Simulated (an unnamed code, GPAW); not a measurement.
# MoSe2 (model structure) sheet: optical absorption

Aim: how much light one layer of MoSe2 (model structure) absorbs, and at which energies. The structure is a model built here, which may or may not match a known phase. The cell is first relaxed with the unnamed code.

Method: DFT, PBE, plane-wave PAW (GPAW data sets), scalar-relativistic, RPA, optical limit, in GPAW 26.7.0.

### Step 1. The structure

The cell holds 3 atoms: 1 Mo and 2 Se. Its edges and angles: a = 3.394 Å, b = 3.394 Å, c = 30.419 Å, α = 90.0°, β = 90.0°, γ = 60.0°. All S replaced by Se in a single layer of MoS2. Vacuum lies along c. The height across the vacuum is the one that the program set for its solve, not the one typed.

Structure file:

```cif
data_structure
_symmetry_space_group_name_H-M 'P 1'
_symmetry_Int_Tables_number 1
_cell_length_a 3.3944
_cell_length_b 3.3944
_cell_length_c 30.4194
_cell_angle_alpha 90.000
_cell_angle_beta 90.000
_cell_angle_gamma 60.000
_cell_volume 303.53
loop_
_atom_site_label
_atom_site_type_symbol
_atom_site_fract_x
_atom_site_fract_y
_atom_site_fract_z
_atom_site_occupancy
Mo1 Mo 0.66667 0.66667 0.31374 1
Se2 Se 0.00000 0.00000 0.25923 1
Se3 Se 0.00000 0.00000 0.36804 1
```

### Step 2. Relaxation

Spectra hang on bond lengths, so the cell is first brought to its minimum.

This step: DFT, PBE, plane-wave PAW, default files, scalar-relativistic, relaxation (unnamed code).

Input file input.yaml:

```yaml
crystal:
  lattice:
    - [3.3943956057, 0.0, 0.0]
    - [1.6971978029, 2.939632825, 0.0]
    - [0.0, 0.0, 19.08115]
  atoms:
    - { symbol: Mo, position: [0.6666666667, 0.6666666667, 0.5001731] }
    - { symbol: Se, position: [0.0, 0.0, 0.41327313] }
    - { symbol: Se, position: [0.0, 0.0, 0.58672687] }
  periodic: [true, true, false]
kpoints:
  mp_grid: { grid: [8, 8, 1] }
scf:
  occupations: { method: fermi_dirac, width: 0.05 }
hamiltonian:
  xc: pbe
output:
  forces: true
  stress: true
relax:
  f_tol: 0.02
  max_steps: 50
  cell: {}
```

Launch:

```sh
$ dft run input.yaml --threads 1 --pin off --max-ram 4096MiB --backend cpu --events-out ev --progress --plain --runs-dir out
```

Numbers of over 12 decimals in the logs are rounded to 6 here.

Log:

```text
Warning: crystal.periodic: the lattice vector that does not repeat stood 0.000° off the slab's normal, 19.081 Å along it as the deck builds it. The run solves the slab on a vector along the normal, 30.419 Å long, with every atom where it was (on the deck's vector they left 15.77 Å outside them, and the widest stretch free of ions among them is 1.66 Å). A fractional position that the run reports is one of the run's ce [...]
crystal.periodic: the lattice vector that does not repeat stood 0.000° off the slab's normal, 19.081 Å along it as the deck builds it. The run solves the slab on a vector along the normal, 30.419 Å long, with every atom where it was (on the deck's vector they left 15.77 Å outside them, and the widest stretch free of ions among them is 1.66 Å). A fractional position that the run reports is one of the run's cell, which [...]
Engine: dft, aarch64-unknown-linux-gnu
Pseudopotentials: kind: paw
Pseudopotential: Mo, paw, valence charge 14, recommended cutoff 420 eV (normal), Mo.paw
Pseudopotential: Se, paw, valence charge 16, recommended cutoff 420 eV (normal), Se.paw
Functional definition: PBE
  parameter kappa = 0.804
  parameter beta = 0.066725
  exchange = pbe_x(kappa = kappa, mu = beta*pi^2/3)
  correlation = pbe_c(beta = beta)
Crystal: 3 atoms, lattice volume = 303.533 Å³
Basis set: ecut = 420 eV, 5957 PW (Γ), exchange–correlation on 48×48×432 points (8 copies of the dense FFT grid, shifted against one another)
Bands: 28, of which v1, the nominal top of the filled ones, is band 23 counted from 1 (22 counted from 0)
Symmetry: 6 space group operations
Space group: P3m1 (ITA 156), of the structure as read, at distance tolerance 6.7e-5 Å
k-points: 10 of 64 (time reversal used)
Non-local potential: Mo, projectors of the file, l = 0: 3, l = 1: 2, l = 2: 2, l = 3: 1
Non-local potential: Se, projectors of the file, l = 0: 2, l = 1: 2, l = 2: 3, l = 3: 1
PAW form: soft (Blöchl's): semilocal exchange-correlation on the pseudo side does not see the compensation charge
PAW one-centre angular grid: Mo, 590 points (default); XC on 64 Gauss nodes
PAW one-centre angular grid: Se, 590 points (default); XC on 64 Gauss nodes
Initial density: superposition of atomic densities (neutral atoms: chi_scale 0, normalization atom), corrected by the library's trained network
Initial wavefunctions: pseudopotential atomic-orbital guess
Functional: x = pbe(κ = 0.804, μ = 0.219515), c = pbe(β = 0.066725)
SCF iter   1: F=—  HF=-15896.181257 eV  |F-HF|=—  |Δ(HF+E_count)|=         —  Δρ=2.14e-3  dr2=5.47e-3  ethr=1.77e-3  ⟨swp⟩=13.5  Hψ=1828  notcnv=0
preconditioner: auto → Resta (q_TF=auto, 1.992 Å⁻¹)  ε∞=2.3  [insulator: Δε(μ)=1.456 eV  Ē_g=8.079 eV  σ=0.050 eV  W_gap=1.00  n_scr=18 (ndim 8)  ℏωp=9.0 eV  f_vac=0.768  D(μ)=0.00/eV (n_scr^D=0)  ε∞_Penn≈2.3  vacuum switching on, ρ_ref=4.7e-3 e/Å³]
SCF iter   2: F=—  HF=-15896.183602 eV  |F-HF|=—  |Δ(HF+E_count)|=   2.34e-3  Δρ=1.19e-3  dr2=1.78e-3  ethr=1.19e-5  ⟨swp⟩=3.8  Hψ=758  notcnv=0  defer=2
SCF iter   3: F=—  HF=-15896.185798 eV  |F-HF|=—  |Δ(HF+E_count)|=   2.20e-3  Δρ=7.52e-4  dr2=2.97e-3  ethr=3.86e-6  ⟨swp⟩=3.0  Hψ=426  notcnv=0  defer=2
SCF iter   4: F=—  HF=-15896.185888 eV  |F-HF|=—  |Δ(HF+E_count)|=   9.03e-5  Δρ=1.88e-4  dr2=1.72e-4  ethr=3.86e-6  ⟨swp⟩=2.9  Hψ=406  notcnv=0  defer=2
SCF iter   5: F=—  HF=-15896.185920 eV  |F-HF|=—  |Δ(HF+E_count)|=   3.24e-5  Δρ=4.21e-5  dr2=2.77e-5  ethr=3.74e-7  ⟨swp⟩=3.2  Hψ=489  notcnv=0  defer=2
SCF iter   6: F=—  HF=-15896.185904 eV  |F-HF|=—  |Δ(HF+E_count)|=   1.64e-5  Δρ=2.24e-5  dr2=1.01e-6  ethr=6.01e-8  ⟨swp⟩=2.6  Hψ=381  notcnv=0  defer=2
SCF iter   7: F=-15896.185905 eV  HF=-15896.185905 eV  |F-HF|=1.53e-8  |Δ(HF+E_count)|=   1.15e-6  Δρ=4.63e-6  dr2=7.99e-8  ethr=2.17e-10  ⟨swp⟩=5.9  Hψ=1568  notcnv=0
SCF 1 converged in 7 iterations: F = -15896.185905 eV  dr2 = 7.99e-8
  greatest PAW one-centre occupation: 1.000 electrons in one spin orbital (limit 2), on the Se atom at site 2 (counted from 0), in its partial waves of l = 2
relax step   1: F+E_penalty+E_count = -15896.18590511 eV  Δ(F+E_penalty+E_count) = +0.000e0 eV  max|allowed force component| = 2.094e-1 eV/Å  Δτ_max = 0.0000 Å  P = -3.057 N/m  Ω = 303.533 Å³  fix = [c, alpha, beta]  reactions: c -0.000 N/m  (7 SCF iters, dr2 threshold 1.00e-7 eV, accepted)
Crystal: 3 atoms, lattice volume = 286.546 Å³
Basis set: ecut = 420 eV, 5705 PW (Γ), exchange–correlation on 48×48×432 points (8 copies of the dense FFT grid, shifted against one another)
Initial density: handed on by an earlier stage of this run
Initial wavefunctions: those handed on with the density
iter 1 solved again at ethr=4.51e-5 eV; its pass at ethr=3.10e-3 eV (dr2=2.07e-2 eV) is discarded
SCF iter   1: F=—  HF=-15896.227266 eV  |F-HF|=—  |Δ(HF+E_count)|=         —  Δρ=1.49e-3  dr2=2.27e-2  ethr=4.51e-5  ⟨swp⟩=3.1  Hψ=2005  notcnv=0
preconditioner: auto → Resta (q_TF=auto, 2.011 Å⁻¹)  ε∞=2.2  [insulator: Δε(μ)=1.762 eV  Ē_g=8.337 eV  σ=0.050 eV  W_gap=1.00  n_scr=18 (ndim 8)  ℏωp=9.3 eV  f_vac=0.766  D(μ)=0.00/eV (n_scr^D=0)  ε∞_Penn≈2.2  vacuum switching on, ρ_ref=5.0e-3 e/Å³]
SCF iter   2: F=—  HF=-15896.224949 eV  |F-HF|=—  |Δ(HF+E_count)|=   2.32e-3  Δρ=1.57e-3  dr2=1.57e-2  ethr=4.51e-5  ⟨swp⟩=3.1  Hψ=451  notcnv=0
SCF iter   3: F=—  HF=-15896.223516 eV  |F-HF|=—  |Δ(HF+E_count)|=   1.43e-3  Δρ=6.81e-4  dr2=4.08e-3  ethr=3.41e-5  ⟨swp⟩=2.6  Hψ=398  notcnv=0
SCF iter   4: F=—  HF=-15896.223188 eV  |F-HF|=—  |Δ(HF+E_count)|=   3.28e-4  Δρ=3.39e-4  dr2=7.98e-4  ethr=8.87e-6  ⟨swp⟩=2.2  Hψ=341  notcnv=0
SCF iter   5: F=—  HF=-15896.223220 eV  |F-HF|=—  |Δ(HF+E_count)|=   3.19e-5  Δρ=1.96e-4  dr2=9.27e-4  ethr=1.73e-6  ⟨swp⟩=3.1  Hψ=407  notcnv=0
SCF iter   6: F=—  HF=-15896.223155 eV  |F-HF|=—  |Δ(HF+E_count)|=   6.52e-5  Δρ=3.90e-5  dr2=1.55e-5  ethr=1.73e-6  ⟨swp⟩=1.8  Hψ=300  notcnv=0
SCF iter   7: F=—  HF=-15896.223145 eV  |F-HF|=—  |Δ(HF+E_count)|=   9.93e-6  Δρ=2.16e-5  dr2=2.49e-6  ethr=3.37e-8  ⟨swp⟩=3.0  Hψ=563  notcnv=0
SCF iter   8: F=-15896.223145 eV  HF=-15896.223145 eV  |F-HF|=1.26e-7  |Δ(HF+E_count)|=   1.90e-7  Δρ=7.74e-6  dr2=2.67e-7  ethr=6.52e-10  ⟨swp⟩=5.2  Hψ=1488  notcnv=0
SCF 2 converged in 8 iterations: F = -15896.223145 eV  dr2 = 2.67e-7
  greatest PAW one-centre occupation: 1.000 electrons in one spin orbital (limit 2), on the Se atom at site 1 (counted from 0), in its partial waves of l = 2
relax step   2: F+E_penalty+E_count = -15896.22314467 eV  Δ(F+E_penalty+E_count) = -3.724e-2 eV  max|allowed force component| = 9.015e-2 eV/Å  Δτ_max = 0.0264 Å  P = +0.831 N/m  Ω = 286.546 Å³  energy of the carried Pulay correction = +4.399e-4 eV  fix = [c, alpha, beta]  reactions: c +0.000 N/m  (8 SCF iters, dr2 threshold 3.00e-7 eV, accepted)
Crystal: 3 atoms, lattice volume = 290.755 Å³
Basis set: ecut = 420 eV, 5777 PW (Γ), exchange–correlation on 48×48×432 points (8 copies of the dense FFT grid, shifted against one another)
iter 1 solved again at ethr=3.48e-6 eV; its pass at ethr=3.10e-3 eV (dr2=1.60e-3 eV) is discarded
SCF iter   1: F=—  HF=-15896.226793 eV  |F-HF|=—  |Δ(HF+E_count)|=         —  Δρ=5.73e-4  dr2=1.44e-3  ethr=3.48e-6  ⟨swp⟩=3.7  Hψ=2009  notcnv=0
preconditioner: auto → Resta (q_TF=auto, 2.006 Å⁻¹)  ε∞=2.2  [insulator: Δε(μ)=1.678 eV  Ē_g=8.284 eV  σ=0.050 eV  W_gap=1.00  n_scr=18 (ndim 8)  ℏωp=9.2 eV  f_vac=0.768  D(μ)=0.00/eV (n_scr^D=0)  ε∞_Penn≈2.2  vacuum switching on, ρ_ref=5.0e-3 e/Å³]
SCF iter   2: F=—  HF=-15896.226470 eV  |F-HF|=—  |Δ(HF+E_count)|=   3.23e-4  Δρ=2.81e-4  dr2=4.18e-4  ethr=3.12e-6  ⟨swp⟩=3.0  Hψ=428  notcnv=0
SCF iter   3: F=—  HF=-15896.226538 eV  |F-HF|=—  |Δ(HF+E_count)|=   6.72e-5  Δρ=2.22e-4  dr2=1.18e-3  ethr=9.09e-7  ⟨swp⟩=3.4  Hψ=476  notcnv=0  recentre
SCF iter   4: F=—  HF=-15896.226439 eV  |F-HF|=—  |Δ(HF+E_count)|=   9.85e-5  Δρ=8.66e-5  dr2=2.51e-5  ethr=9.09e-7  ⟨swp⟩=2.6  Hψ=341  notcnv=0
SCF iter   5: F=—  HF=-15896.226429 eV  |F-HF|=—  |Δ(HF+E_count)|=   9.98e-6  Δρ=7.19e-5  dr2=4.46e-5  ethr=5.47e-8  ⟨swp⟩=3.3  Hψ=550  notcnv=0
SCF iter   6: F=—  HF=-15896.226424 eV  |F-HF|=—  |Δ(HF+E_count)|=   5.24e-6  Δρ=1.09e-5  dr2=6.32e-7  ethr=5.47e-8  ⟨swp⟩=2.8  Hψ=362  notcnv=0
SCF iter   7: F=-15896.226424 eV  HF=-15896.226424 eV  |F-HF|=5.04e-8  |Δ(HF+E_count)|=   4.57e-8  Δρ=3.24e-6  dr2=3.81e-8  ethr=6.52e-10  ⟨swp⟩=7.3  Hψ=1255  notcnv=0
SCF 3 converged in 7 iterations: F = -15896.226424 eV  dr2 = 3.81e-8
relax step   3: F+E_penalty+E_count = -15896.22642379 eV  Δ(F+E_penalty+E_count) = -3.279e-3 eV  max|allowed force component| = 8.881e-2 eV/Å  Δτ_max = 0.0169 Å  P = +0.045 N/m  Ω = 290.755 Å³  energy of the carried Pulay correction = +3.286e-4 eV  fix = [c, alpha, beta]  reactions: c +0.000 N/m  (7 SCF iters, dr2 threshold 3.00e-7 eV, accepted)
[...]
relax step   4: F+E_penalty+E_count = -15896.22676623 eV  Δ(F+E_penalty+E_count) = -3.424e-4 eV  max|allowed force component| = 2.373e-2 eV/Å  Δτ_max = 0.0068 Å  P = -0.081 N/m  Ω = 290.510 Å³  energy of the carried Pulay correction = +3.350e-4 eV  fix = [c, alpha, beta]  reactions: c -0.000 N/m  (7 SCF iters, dr2 threshold 3.00e-7 eV, accepted)
[...]
relax step   5: F+E_penalty+E_count = -15896.22681016 eV  Δ(F+E_penalty+E_count) = -4.393e-5 eV  max|allowed force component| = 3.174e-4 eV/Å  Δτ_max = 0.0011 Å  P = -0.000 N/m  Ω = 290.355 Å³  energy of the carried Pulay correction = +3.391e-4 eV  fix = [c, alpha, beta]  reactions: c -0.000 N/m  (4 SCF iters, dr2 threshold 3.52e-8 eV, accepted)
Initial wavefunctions: pseudopotential atomic-orbital guess (no wavefunctions were taken with the density)
iter 1 solved again at ethr=4.65e-7 eV; its pass at ethr=3.10e-3 eV (dr2=2.14e-4 eV) is discarded
SCF iter   1: F=—  HF=-15896.226462 eV  |F-HF|=—  |Δ(HF+E_count)|=         —  Δρ=2.65e-5  dr2=3.10e-7  ethr=4.65e-7  ⟨swp⟩=6.1  Hψ=2958  notcnv=0
eigensolver tolerance schedule: the retry pair's looser diagonalisation over-reported the residual by 687.93 of it (diagonalisation noise at 0.11 of the residual, at the tolerance the schedule requests for it); recorded, not acted on — ethr = c·dr2/N_el stays at c = 1.0e-1
preconditioner: auto → Resta (q_TF=auto, 2.007 Å⁻¹)  ε∞=2.2  [insulator: Δε(μ)=1.693 eV  Ē_g=8.281 eV  σ=0.050 eV  W_gap=1.00  n_scr=18 (ndim 8)  ℏωp=9.2 eV  f_vac=0.767  D(μ)=0.00/eV (n_scr^D=0)  ε∞_Penn≈2.2  vacuum switching on, ρ_ref=5.0e-3 e/Å³]
SCF iter   2: F=—  HF=-15896.226448 eV  |F-HF|=—  |Δ(HF+E_count)|=   1.41e-5  Δρ=1.39e-5  dr2=1.08e-7  ethr=6.74e-10  ⟨swp⟩=5.1  Hψ=811  notcnv=0
SCF iter   3: F=—  HF=-15896.226448 eV  |F-HF|=—  |Δ(HF+E_count)|=   1.03e-7  Δρ=4.95e-6  dr2=4.21e-7  ethr=2.35e-10  ⟨swp⟩=2.9  Hψ=580  notcnv=0  recentre
SCF iter   4: F=—  HF=-15896.226448 eV  |F-HF|=—  |Δ(HF+E_count)|=   3.04e-8  Δρ=2.71e-6  dr2=2.21e-8  ethr=2.35e-10  ⟨swp⟩=3.0  Hψ=402  notcnv=0
SCF iter   5: F=—  HF=-15896.226448 eV  |F-HF|=—  |Δ(HF+E_count)|=   3.21e-9  Δρ=4.71e-7  dr2=1.09e-9  ethr=4.80e-11  ⟨swp⟩=2.8  Hψ=412  notcnv=0
SCF iter   6: F=—  HF=-15896.226448 eV  |F-HF|=—  |Δ(HF+E_count)|=  3.69e-10  Δρ=3.70e-7  dr2=6.75e-10  ethr=2.37e-12  ⟨swp⟩=3.8  Hψ=495  notcnv=0
SCF iter   7: F=—  HF=-15896.226448 eV  |F-HF|=—  |Δ(HF+E_count)|=  2.15e-10  Δρ=1.79e-7  dr2=1.37e-10  ethr=1.47e-12  ⟨swp⟩=1.7  Hψ=324  notcnv=0
SCF iter   8: F=-15896.226448 eV  HF=-15896.226448 eV  |F-HF|=1.11e-10  |Δ(HF+E_count)|=  1.91e-10  Δρ=3.59e-8  dr2=8.55e-12  ethr=1.00e-12  ⟨swp⟩=9.1  Hψ=1816  notcnv=0
SCF 6 converged in 8 iterations: F = -15896.226448 eV  dr2 = 8.55e-12
relax step   6: F+E_penalty+E_count = -15896.22644760 eV  Δ(F+E_penalty+E_count) = +3.626e-4 eV  max|allowed force component| = 3.303e-4 eV/Å  Δτ_max = 0.0000 Å  P = +0.001 N/m  Ω = 290.355 Å³  fix = [c, alpha, beta]  reactions: c +0.000 N/m  stress off target by 8.64e-4 N/m on what of the cell is left free  SCF on the basis re-selected at this cell (its energy is not comparable with the rows above)  (8 SCF iters)
basis re-selected at this cell: Δ(F+E_penalty+E_count) = +3.626e-4 eV, ΔP = +0.001 N/m vs the last step (what re-selecting the basis moved, of the pressure what is left beyond the Pulay correction that the steps carried, after the strain that the cell walked since its last selection, with what the two solves' SCF thresholds leave and, on support functions, any second-order correction that the steps lacked; it is no m [...]
SCF converged after 8 iterations
Free energy (F): -15896.226448 eV
Harris-Foulkes:  -15896.226448 eV  (|F-HF|=1.11e-10)
Internal energy: -15896.226448 eV  (E = F + TS)
E sigma→0 (E₀):  -15896.226448 eV
Entropy (-TS):   -0.000000 eV (-0.000 meV/atom)
Fermi energy:    -4.585996 eV
--- Per-component energies (eV) ---
  E_band       = -1611.344111
  E_kinetic    = 678.047633
  E_local      = -124055.489259  (includes V_loc(G=0)·N_el)
  E_nonlocal   = -1047.949069
  E_hartree    = 61473.175817
  E_xc         = -392.171921
  E_vxc        = -425.729405  (∫ρ·V_xc dr)
  E_paw        = -7024.175816  (= ΣΔE_a)
  E_vpaw       = 293.425123  (= ΣTr[D̂ρ^β])
  E_aug_tail   = -0.001127  (compensation charges beyond the density's cutoff)
  E_ewald      = 54472.337294
  E_smearing   = -0.000000  (= −TS)
  E_closure    = 0.000000  (closes the sum)
  Σ components = -15896.226448   (vs F -15896.226448, Δ=0.00e0)
--- Forces (eV/Å), atoms counted from 1 ---
  atom   1  Mo    -0.00000000     0.00000000    -0.00033044
  atom   2  Se    -0.00000000    -0.00000000     0.00023041
  atom   3  Se    -0.00000000    -0.00000000     0.00009966
  max |Σ_I F_I| component: 3.65e-7 eV/Å
--- 2D stress c σ (N/m, compression-positive) ---
        0.000864       0.000000      -0.000000
        0.000000       0.000864      -0.000000
       -0.000000      -0.000000       0.000000
  P = ½ c Tr σ = 0.0009 N/m
--- Relaxed structure (5 steps of the walk, 5 accepted, 1 SCFs on fresh bases) ---
  F+E_penalty+E_count = -15896.22644760 eV   max|allowed force component| = 3.303e-4 eV/Å   (the final SCF, on the basis selected at the relaxed cell)
  cell:  # Å, volume = 290.3554 Å³
    - [3.319895, -2.823384855621728e-11, 0]
    - [1.659948, 2.875113, 0]
    - [0, 0, 30.419393662002]
  atoms:
    - { symbol: Mo, position: [0.666667, 0.666667, 0.313671] }
    - { symbol: Se, position: [2.442698103742808e-17, 2.491626450074972e-17, 0.258808] }
    - { symbol: Se, position: [2.4957685500584618e-17, 2.4385560037593187e-17, 0.368534] }
```

Run time: 30 s. Hardware: 1 thread of Arm Neoverse V2, shared host; peak memory 0.45 GiB.

With the open boundary the program solves in a cell lengthened to 30.4 Å along the normal; volumes below are of that cell.

Step by step:

| step | energy less that of the first step (eV) | largest force component (eV/Å) | volume (Å³) |
| --- | --- | --- | --- |
| 1 | 0.0000 | 0.2094 | 303.53 |
| 2 | -0.0372 | 0.0901 | 286.55 |
| 3 | -0.0405 | 0.0888 | 290.75 |
| 4 | -0.0409 | 0.0237 | 290.51 |
| 5 | -0.0409 | 0.0003 | 290.36 |
| 6* | -0.0405 | 0.0003 | 290.36 |

Relaxation steps marked * repeat the geometry before them on a plane-wave basis chosen anew for their cell, so energy and pressure can jump there.

The run keeps the 6 symmetry operations that it works with, so distortions that break them were not tested.

```csv
cell as run,before,after,change
a (Å),3.394,3.320,-2.2 %
b (Å),3.394,3.320,-2.2 %
```

The atoms that moved most (Å, along periodic axes as changes of fractional coordinates times the final cell, across vacuum about the mean position):

| atom | dx | dy | dz | length |
| --- | --- | --- | --- | --- |
| Se3 | 0.000 | 0.000 | 0.015 | 0.015 |
| Se2 | 0.000 | 0.000 | -0.013 | 0.013 |

Final coordinates:

```cif
data_structure
_symmetry_space_group_name_H-M 'P 1'
_symmetry_Int_Tables_number 1
_cell_length_a 3.3199
_cell_length_b 3.3199
_cell_length_c 30.4194
_cell_angle_alpha 90.000
_cell_angle_beta 90.000
_cell_angle_gamma 60.000
_cell_volume 290.36
loop_
_atom_site_label
_atom_site_type_symbol
_atom_site_fract_x
_atom_site_fract_y
_atom_site_fract_z
_atom_site_occupancy
Mo1 Mo 0.66667 0.66667 0.31367 1
Se2 Se 0.00000 0.00000 0.25881 1
Se3 Se 0.00000 0.00000 0.36853 1
```

The relaxation ends with a largest force component of 3.3e-4 eV/Å.

[end of part 1 of 2]

[Machine, clock and banner lines and Python warnings are left out of the logs.]

[Logs are printed without paths, hosts, clocks, repeated set-up lines and the standing remarks that a program may print on its own settings, such as how far it seeks lower states.]

[Hosts, paths, dates, database ids (printed as entryN), source tags and the programs' standing remarks are cut or masked in the printed files.]
